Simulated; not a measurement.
# MgF2 (P4_2/mnm): Sn_Mg, q = +2, part 2 of 2

Aim: the structure, spin and electronic states of Sn_Mg in MgF2 (P4_2/mnm) with charge +2. The model is a cell of 72 host atoms with 1 Mg taken out and 1 Sn put in.

Plane-wave PAW DFT, PBEsol; relaxation and single points of a defect supercell at fixed charge in a uniform background.

So far: Set-up; Relaxing the atoms, PBEsol.

## Step 3: Single point on the relaxed structure

Level of this step: plane-wave PAW DFT, PBEsol; single point of a charged defect supercell on the structure relaxed with PBEsol; PAW set soft_1.

Defect states can disperse in a cell of this size, so the energy is taken again at a 2×2×2 shifted mesh, on the relaxed structure. This run also reports how far each state near the gap is spread.

The sampling is now a 2×2×2 shifted mesh.

File qp2.point/input.yaml:

```yaml
crystal:
  checkpoint: "../qp2.relax.run"
  host: checkpoint
total_charge: 2
basis:
  ecutwfc: 420
  xc_grid: 2
hamiltonian:
  xc: pbesol
  pseudopotentials: { kind: paw, paw: { folder: soft_1 }, xc_functional: pbe }
kpoints:
  mp_grid: { grid: [2, 2, 2], shift: [0.5, 0.5, 0.5] }
scf:
  occupations: { method: fermi_dirac, width: 0.01 }
  max_iter: 80
output:
  forces: true
  eigenvalues: true
  charged_corrections:
    epsilon: [2.03, 2.03, 2.06]
    static_epsilon: [5.73, 5.73, 4.84]
    defect_position: [0.5, 0.5, 0.666667]
  eigenstates: { localisation: true }
  populations: true
  band_densities: [{ bands: [v1, v1] }, { bands: [c1, c1] }]
  write_density: true
  write_potential: true
  volumetric_format: npy
  elf: true
checkpoint:
  read: "../qp2.relax.run"
  write: "../qp2.point.run"
  compress: false
  write_wavefunctions: false
  write_every: 100000
```

Started as:

```bash
dft run input.yaml --threads 8 --pin off --max-ram 15073MiB --backend cpu --events-out ev --progress --plain --runs-dir out
```

Numbers of over 12 decimals in the logs are rounded to 6 here.

The program printed:

```text
[...]
crystal.checkpoint: the structure is that of <dir>, a `relax` run, at its step 5: its result, under pbesol at a charge of 2 e; 72 atoms read, 0 with a starting moment; crystal.structure_sha256 for this input is
[...]
Crystal: 72 atoms, lattice volume = 791.292 Å³
Basis set: ecut = 420 eV, 15483 PW (Γ), exchange–correlation on 128×128×128 points (8 copies of the dense FFT grid, shifted against one another)
Bands: 361, of which v1, the nominal top of the filled ones, is band 289 counted from 1 (288 counted from 0)
Symmetry: 1 space group operations
[...]
k-points: 4 of 8 (time reversal used)
[...]
Stability of the state it starts from, as read at its close in the unpolarized treatment: not read negative (Ritz values of 1 − χ₀K, real part plus size of imaginary part, from 1.1 to 1.2, by its mixing steps under no symmetry)
[...]
iter 1 solved again at ethr=5.18e-8 eV; its pass at ethr=3.10e-3 eV (dr2=2.99e-4 eV) is discarded
[...]
SCF iter   3: F=-88475.186849 eV  HF=-88475.186849 eV  |F-HF|=1.38e-8  |Δ(HF+E_count)|=   4.72e-7  Δρ=3.62e-6  dr2=4.87e-8  ethr=1.73e-11  ⟨swp⟩=12.2  Hψ=9704  notcnv=0
SCF 1 converged in 3 iterations: F = -88475.186849 eV  dr2 = 4.87e-8
[...]
SCF converged after 3 iterations
Free energy (F): -88475.186849 eV
[...]
Internal energy: -88475.186849 eV  (E = F + TS)
E sigma→0 (E₀):  -88475.186849 eV
Fermi energy:    4.690337 eV
[...]
--- Forces (eV/Å), atoms counted from 1 ---
  atom   1  Mg    -0.00038303     0.00002506     0.00037642
  atom   2  Mg    -0.00022491    -0.00033254    -0.00031748
  [... 12 atoms left out ...]
  atom  15  F      0.00170223     0.00087018    -0.00023926
  [... 12 atoms left out ...]
  atom  28  F     -0.00035514     0.00054096     0.00017488
  [... 5 atoms left out ...]
  atom  34  F     -0.00044452     0.00050029    -0.00006796
  [... 13 atoms left out ...]
  atom  48  F      0.00069756    -0.00040079    -0.00008281
  [... 2 atoms left out ...]
  atom  51  F      0.00045649     0.00003650     0.00037728
  [... 2 atoms left out ...]
  atom  54  F      0.00044843    -0.00029540    -0.00013382
  [... 1 atom left out ...]
  atom  56  Mg    -0.00016866    -0.00034210     0.00071474
  [... 5 atoms left out ...]
  atom  62  Mg    -0.00006139    -0.00022481    -0.00007313
  [... 5 atoms left out ...]
  atom  68  Sn    -0.00042401     0.00029051    -0.00065064
  [... 2 atoms left out ...]
  atom  71  F     -0.00127847    -0.00137004    -0.00029408
  [... 1 atom left out ...]
  max |Σ_I F_I| component: 7.31e-6 eV/Å
[...]
F Makov-Payne    = n/a  (the rows are of the electrons' constant alone; dft place-levels tells what screens the charge)
[...]
--- Band table (eV) ---
[...]
[... further k-points left out ...]
--- Löwdin populations: 72 sites ---
  site symbol       q [e]
     0     Mg      8.3401
     1     Mg      8.3386
  [... 12 atoms left out ...]
    14      F      7.5701
  [... 12 atoms left out ...]
    27      F      7.5711
  [... 5 atoms left out ...]
    33      F      7.5711
  [... 13 atoms left out ...]
    47      F      7.5711
  [... 2 atoms left out ...]
    50      F      7.7683
  [... 2 atoms left out ...]
    53      F      7.5711
  [... 1 atom left out ...]
    55     Mg      8.3313
  [... 5 atoms left out ...]
    61     Mg      8.3313
  [... 5 atoms left out ...]
    67     Sn     11.9540
  [... 2 atoms left out ...]
    70      F      7.5701
  [... 1 atom left out ...]
  spilling = 0.004199 (of n_electrons = 578.000000)
--- Band densities, each state counted as filled ---
  window                                       electrons  max residual (eV)  cut levels
  bands: [v1, v1]                               2.000000             1.6e-9           0
  bands: [c1, c1]                               2.000000             2.2e-4           0
```

It took 23 s on 8 threads of Intel Xeon at 2.60GHz (Ice Lake), shared host; peak memory 5.3 GiB.

Under PBEsol at a 2×2×2 shifted mesh the largest force component on this structure is 0.00 eV/Å.

States next to the filling edge at the first k-point, on the run's own zero (eigenstates.tsv). The participation number counts the atoms that a state is spread over, of 72; bands count from 0.

| spin | band | energy (eV) | occupation | participation | largest share on | share |
| --- | --- | --- | --- | --- | --- | --- |
| both | 283 | 2.212 | 2.00 | 19.4 | F24 | 0.12 |
| both | 284 | 2.235 | 2.00 | 19.1 | F40 | 0.13 |
| both | 285 | 2.278 | 2.00 | 31.3 | F17 | 0.05 |
| both | 286 | 2.324 | 2.00 | 18.5 | F4 | 0.09 |
| both | 287 | 2.358 | 2.00 | 17.1 | F6 | 0.09 |
| both | 288 | 2.510 | 2.00 | 29.1 | F6 | 0.06 |
| both | 289 | 6.868 | 0.00 | 6.0 | Sn68 | 0.34 |
| both | 290 | 10.193 | 0.00 | 69.6 | Sn68 | 0.02 |
| both | 291 | 10.737 | 0.00 | 17.2 | Sn68 | 0.17 |
| both | 292 | 11.002 | 0.00 | 43.6 | Sn68 | 0.05 |
| both | 293 | 11.645 | 0.00 | 52.6 | F11 | 0.04 |

Under PBEsol at the first k-point of a 2×2×2 shifted mesh, the highest filled state is spread over 29 of 72 atoms, and the lowest empty one, 4.36 eV above it, is spread over 6 of 72 atoms.

Valence electrons by atom (Löwdin), nearest atoms first, with the excess over far atoms of the same element, which can also hold differences between inequivalent host sites (the log counts sites from 0):

| atom | distance from the centre (Å) | electrons | excess |
| --- | --- | --- | --- |
| Sn68 | 0.01 | 11.954 | - |
| F71 | 1.97 | 7.570 | -0.203 |
| F15 | 1.98 | 7.570 | -0.203 |
| F48 | 1.98 | 7.571 | -0.202 |
| F28 | 1.98 | 7.571 | -0.202 |
| F54 | 1.98 | 7.571 | -0.202 |
| F34 | 1.99 | 7.571 | -0.202 |
| Mg62 | 3.16 | 8.331 | -0.008 |

Smooth density of the highest filled band in the ab plane at fractional z = 0.667, through the centre, with atoms of Mg and F and Sn within 0.45 Å of it.

Values in units of 1e-2 Å⁻³, 13 rows by 16 columns, each cell a mean:
```
0.0 0.0 0.0 0.0 0.0 0.1 0.0 0.0 0.0 0.0 0.0 0.0 0.1 0.2 0.0 0.0
0.0 0.0 0.0 0.0 0.3 1.5 0.4 0.0 0.0 0.0 0.0 0.0 0.7 3.2 0.7 0.1
0.0 0.0 0.0 0.0 0.1 0.6 1.0 0.1 0.0 0.0 0.0 0.0 0.1 1.2 1.6 0.1
0.0 0.2 0.6 0.1 0.0 0.0 0.0 0.0 0.0 0.0 0.0 0.0 0.0 0.0 0.1 0.0
0.0 0.2 1.8 0.8 0.1 0.0 0.0 0.0 0.0 0.0 0.1 0.0 0.0 0.0 0.0 0.0
0.0 0.0 0.2 0.2 0.0 0.0 0.0 0.0 0.0 0.0 0.0 0.0 0.0 0.0 0.0 0.0
0.0 0.0 0.0 0.0 0.0 0.0 0.0 0.0 0.0 0.0 0.0 0.0 0.0 0.0 0.0 0.0
0.0 0.0 0.0 0.0 0.0 0.1 0.0 0.0 0.0 0.0 0.0 0.0 0.3 0.9 0.0 0.0
0.0 0.0 0.0 0.0 0.0 0.1 0.1 0.0 0.0 0.0 0.0 0.0 0.2 1.6 0.8 0.0
0.0 0.1 0.2 0.0 0.0 0.0 0.0 0.0 0.0 0.1 0.1 0.0 0.0 0.2 0.2 0.0
0.0 0.9 3.0 0.6 0.0 0.0 0.0 0.0 0.0 0.6 1.5 0.4 0.0 0.0 0.0 0.0
0.0 0.1 1.7 1.3 0.1 0.0 0.0 0.0 0.0 0.1 0.7 0.5 0.0 0.0 0.0 0.0
0.0 0.0 0.1 0.1 0.0 0.0 0.0 0.0 0.0 0.0 0.0 0.0 0.0 0.0 0.0 0.0
```
Columns run along a (9.3 Å), rows up along b (9.3 Å). Atoms in or near the plane, at fractional coordinates: Mg at (0.00, 0.00), F at (0.35, 0.35), F at (0.15, 0.15), Mg at (0.00, 0.50), F at (0.35, 0.84), F at (0.16, 0.65), Mg at (0.50, 0.00), F at (0.84, 0.35), F at (0.65, 0.16), Sn at (0.50, 0.50), F at (0.85, 0.85), F at (0.65, 0.65).

Smooth density of the lowest empty band in the ab plane at fractional z = 0.667, through the centre, with atoms of Mg and F and Sn within 0.45 Å of it.

Values in Å⁻³, 13 rows by 16 columns, each cell a mean:
```
 0.00  0.00  0.00  0.00  0.00  0.00  0.00  0.00  0.00  0.00  0.00  0.00  0.00  0.00  0.00  0.00
 0.00  0.00  0.00  0.00  0.00  0.00  0.00  0.00  0.00  0.00  0.00  0.00  0.00  0.01  0.00  0.00
 0.00  0.00  0.00  0.00  0.00  0.01  0.00  0.00  0.00  0.00  0.00  0.00  0.00  0.01  0.00  0.00
 0.00  0.00  0.00  0.00  0.00  0.00  0.00  0.01  0.00  0.00  0.03  0.04  0.01  0.00  0.00  0.00
 0.00  0.00  0.01  0.01  0.00  0.01  0.02  0.05  0.04  0.09  0.33  0.04  0.01  0.00  0.00  0.00
 0.00  0.00  0.00  0.00  0.00  0.02  0.09  0.11  0.09  0.06  0.04  0.00  0.00  0.00  0.00  0.00
 0.00  0.00  0.00  0.00  0.00  0.02  0.10  0.03 -0.02  0.13  0.05  0.01  0.00  0.00  0.00  0.00
 0.00  0.00  0.00  0.00  0.00  0.09  0.09  0.08  0.12  0.10  0.03  0.00  0.00  0.00  0.00  0.00
 0.00  0.00  0.00  0.00  0.03  0.18  0.16  0.01  0.03  0.02  0.01  0.00  0.00  0.01  0.00  0.00
 0.00  0.00  0.00  0.00  0.01  0.02  0.00  0.00  0.00  0.00  0.00  0.00  0.00  0.00  0.00  0.00
 0.00  0.00  0.01  0.00  0.00  0.00  0.00  0.00  0.00  0.00  0.01  0.00  0.00  0.00  0.00  0.00
 0.00  0.00  0.00  0.00  0.00  0.00  0.00  0.00  0.00  0.00  0.00  0.00  0.00  0.00  0.00  0.00
 0.00  0.00  0.00  0.00  0.00  0.00  0.00  0.00  0.00  0.00  0.00  0.00  0.00  0.00  0.00  0.00
```
Columns run along a (9.3 Å), rows up along b (9.3 Å). Atoms in or near the plane, at fractional coordinates: Mg at (0.00, 0.00), F at (0.35, 0.35), F at (0.15, 0.15), Mg at (0.00, 0.50), F at (0.35, 0.84), F at (0.16, 0.65), Mg at (0.50, 0.00), F at (0.84, 0.35), F at (0.65, 0.16), Sn at (0.50, 0.50), F at (0.85, 0.85), F at (0.65, 0.65).

Valence density in the ab plane at fractional z = 0.667, through the centre, with atoms of Mg and F and Sn within 0.45 Å of it. It is the smooth field of the valence electrons, not physical close to the nuclei.

Values in e/Å³, 13 rows by 16 columns, each cell a mean:
```
 6  0  0  0  0  0  0  4  6  0  0  0  0  0  0  4
 0  0  0  0  1  6  4  0  0  0  0  0  1  7  3  0
 0  0  0  0  1  5  3  0  0  0  0  0  1  4  2  0
 0  0  2  1  0  0  0  0  0  1  2  1  0  0  0  0
 0  1  9  4  0  0  0  0  0  2  9  3  0  0  0  0
 3  0  1  1  0  0  0  2  3  1  1  0  0  0  0  2
14  1  0  0  0  0  1  6  9  2  0  0  0  0  0  8
 1  0  0  0  0  3  2  1  2  0  0  0  1  3  1  0
 0  0  0  0  1  8  4  0  0  0  0  0  2  9  3  0
 0  0  0  0  0  1  0  0  0  0  1  0  0  1  0  0
 0  2  7  3  0  0  0  0  0  2  8  2  0  0  0  0
 0  1  5  2  0  0  0  0  0  1  4  1  0  0  0  0
12  1  0  0  0  0  0  7 11  1  0  0  0  0  0  7
```
Columns run along a (9.3 Å), rows up along b (9.3 Å). Atoms in or near the plane, at fractional coordinates: Mg at (0.00, 0.00), F at (0.35, 0.35), F at (0.15, 0.15), Mg at (0.00, 0.50), F at (0.35, 0.84), F at (0.16, 0.65), Mg at (0.50, 0.00), F at (0.84, 0.35), F at (0.65, 0.16), Sn at (0.50, 0.50), F at (0.85, 0.85), F at (0.65, 0.65).

From the caveats of place-levels on the PBEsol run of this state at a 2×2×2 shifted mesh, each cut to its opening words:

- charge +2: it parts from the run at its places by a charge that spreads by about 1.6 Å along one vector (1.6 Å or more is wide), by its potential at epsilon [2.03, 2.03, [...]
- charge +2: its alignment with the host at atomic sites is doubtful: the mean over the far sites moves by +0.1225 eV from their farther parts to their nearer, more than [...]
- charge +2: its displacements don't fall off away from the defect: farther atoms stand 0.033 Å off the host's places

## Step 4: Outcome

```
charge                                                                 : +2
total moment                                                           : none, the run has no spin polarisation
energy gained in the first finished relaxation of this state as set up : 2.06 eV, from the randomly displaced start
largest displacement from the ideal sites                              : 0.13 Å
neighbours of Sn68                                                     : F 1.97, F 1.97, F 1.98, F 1.98, F 1.98, F 1.98 Å
move of Sn68 off its site                                              : 0.00 Å
highest filled state at the first k-point                              : spread over 29 of 72 atoms
lowest empty state at the first k-point                                : 4.36 eV above it, spread over 6 of 72 atoms
```

What this shows: At charge +2 the cell relaxes by 2.06 eV from its start (a figure that depends in part on that start) in its first finished relaxation; after the last one (PBEsol) atoms stand up to 0.13 Å from the ideal sites; at the first k-point the highest filled state is spread over 29 of 72 atoms and the lowest empty one lies 4.36 eV above it. place-levels (PBEsol) holds charge +2 at 0 μB, and puts (+2/+1) at 2.64 eV above the valence top, with a gap of 6.89 eV. The energy fell by 2.065 eV from the randomly displaced start; against the sites as typed, Mg67 ends farthest off, by 0.13 Å, once the mean shift is taken out. Against a neutral run at the same places, place-levels reads the difference in charge as wide (1.64 Å where it is widest against the cell, wide from 1.59 Å); the carrier so read can be that of either run. What this leaves open: PBEsol makes the gap too small and tends to spread out bound carriers; spin–orbit coupling, which can matter with heavy atoms, is left out.

[Logs are printed without paths, hosts, clocks, repeated set-up lines and the standing remarks that a program may print on its own settings, such as how far it seeks lower states.]

[Hosts, paths, dates, database ids (printed as entryN), source tags and the programs' standing remarks are cut or masked in the printed files.]

[A defect's name tells the site on which it was built; relaxed atoms can leave that site.]

[For some hosts the program warned that the k-mesh of the response run may be too coarse for force constants and the static dielectric constant; such warnings are not shown here.]
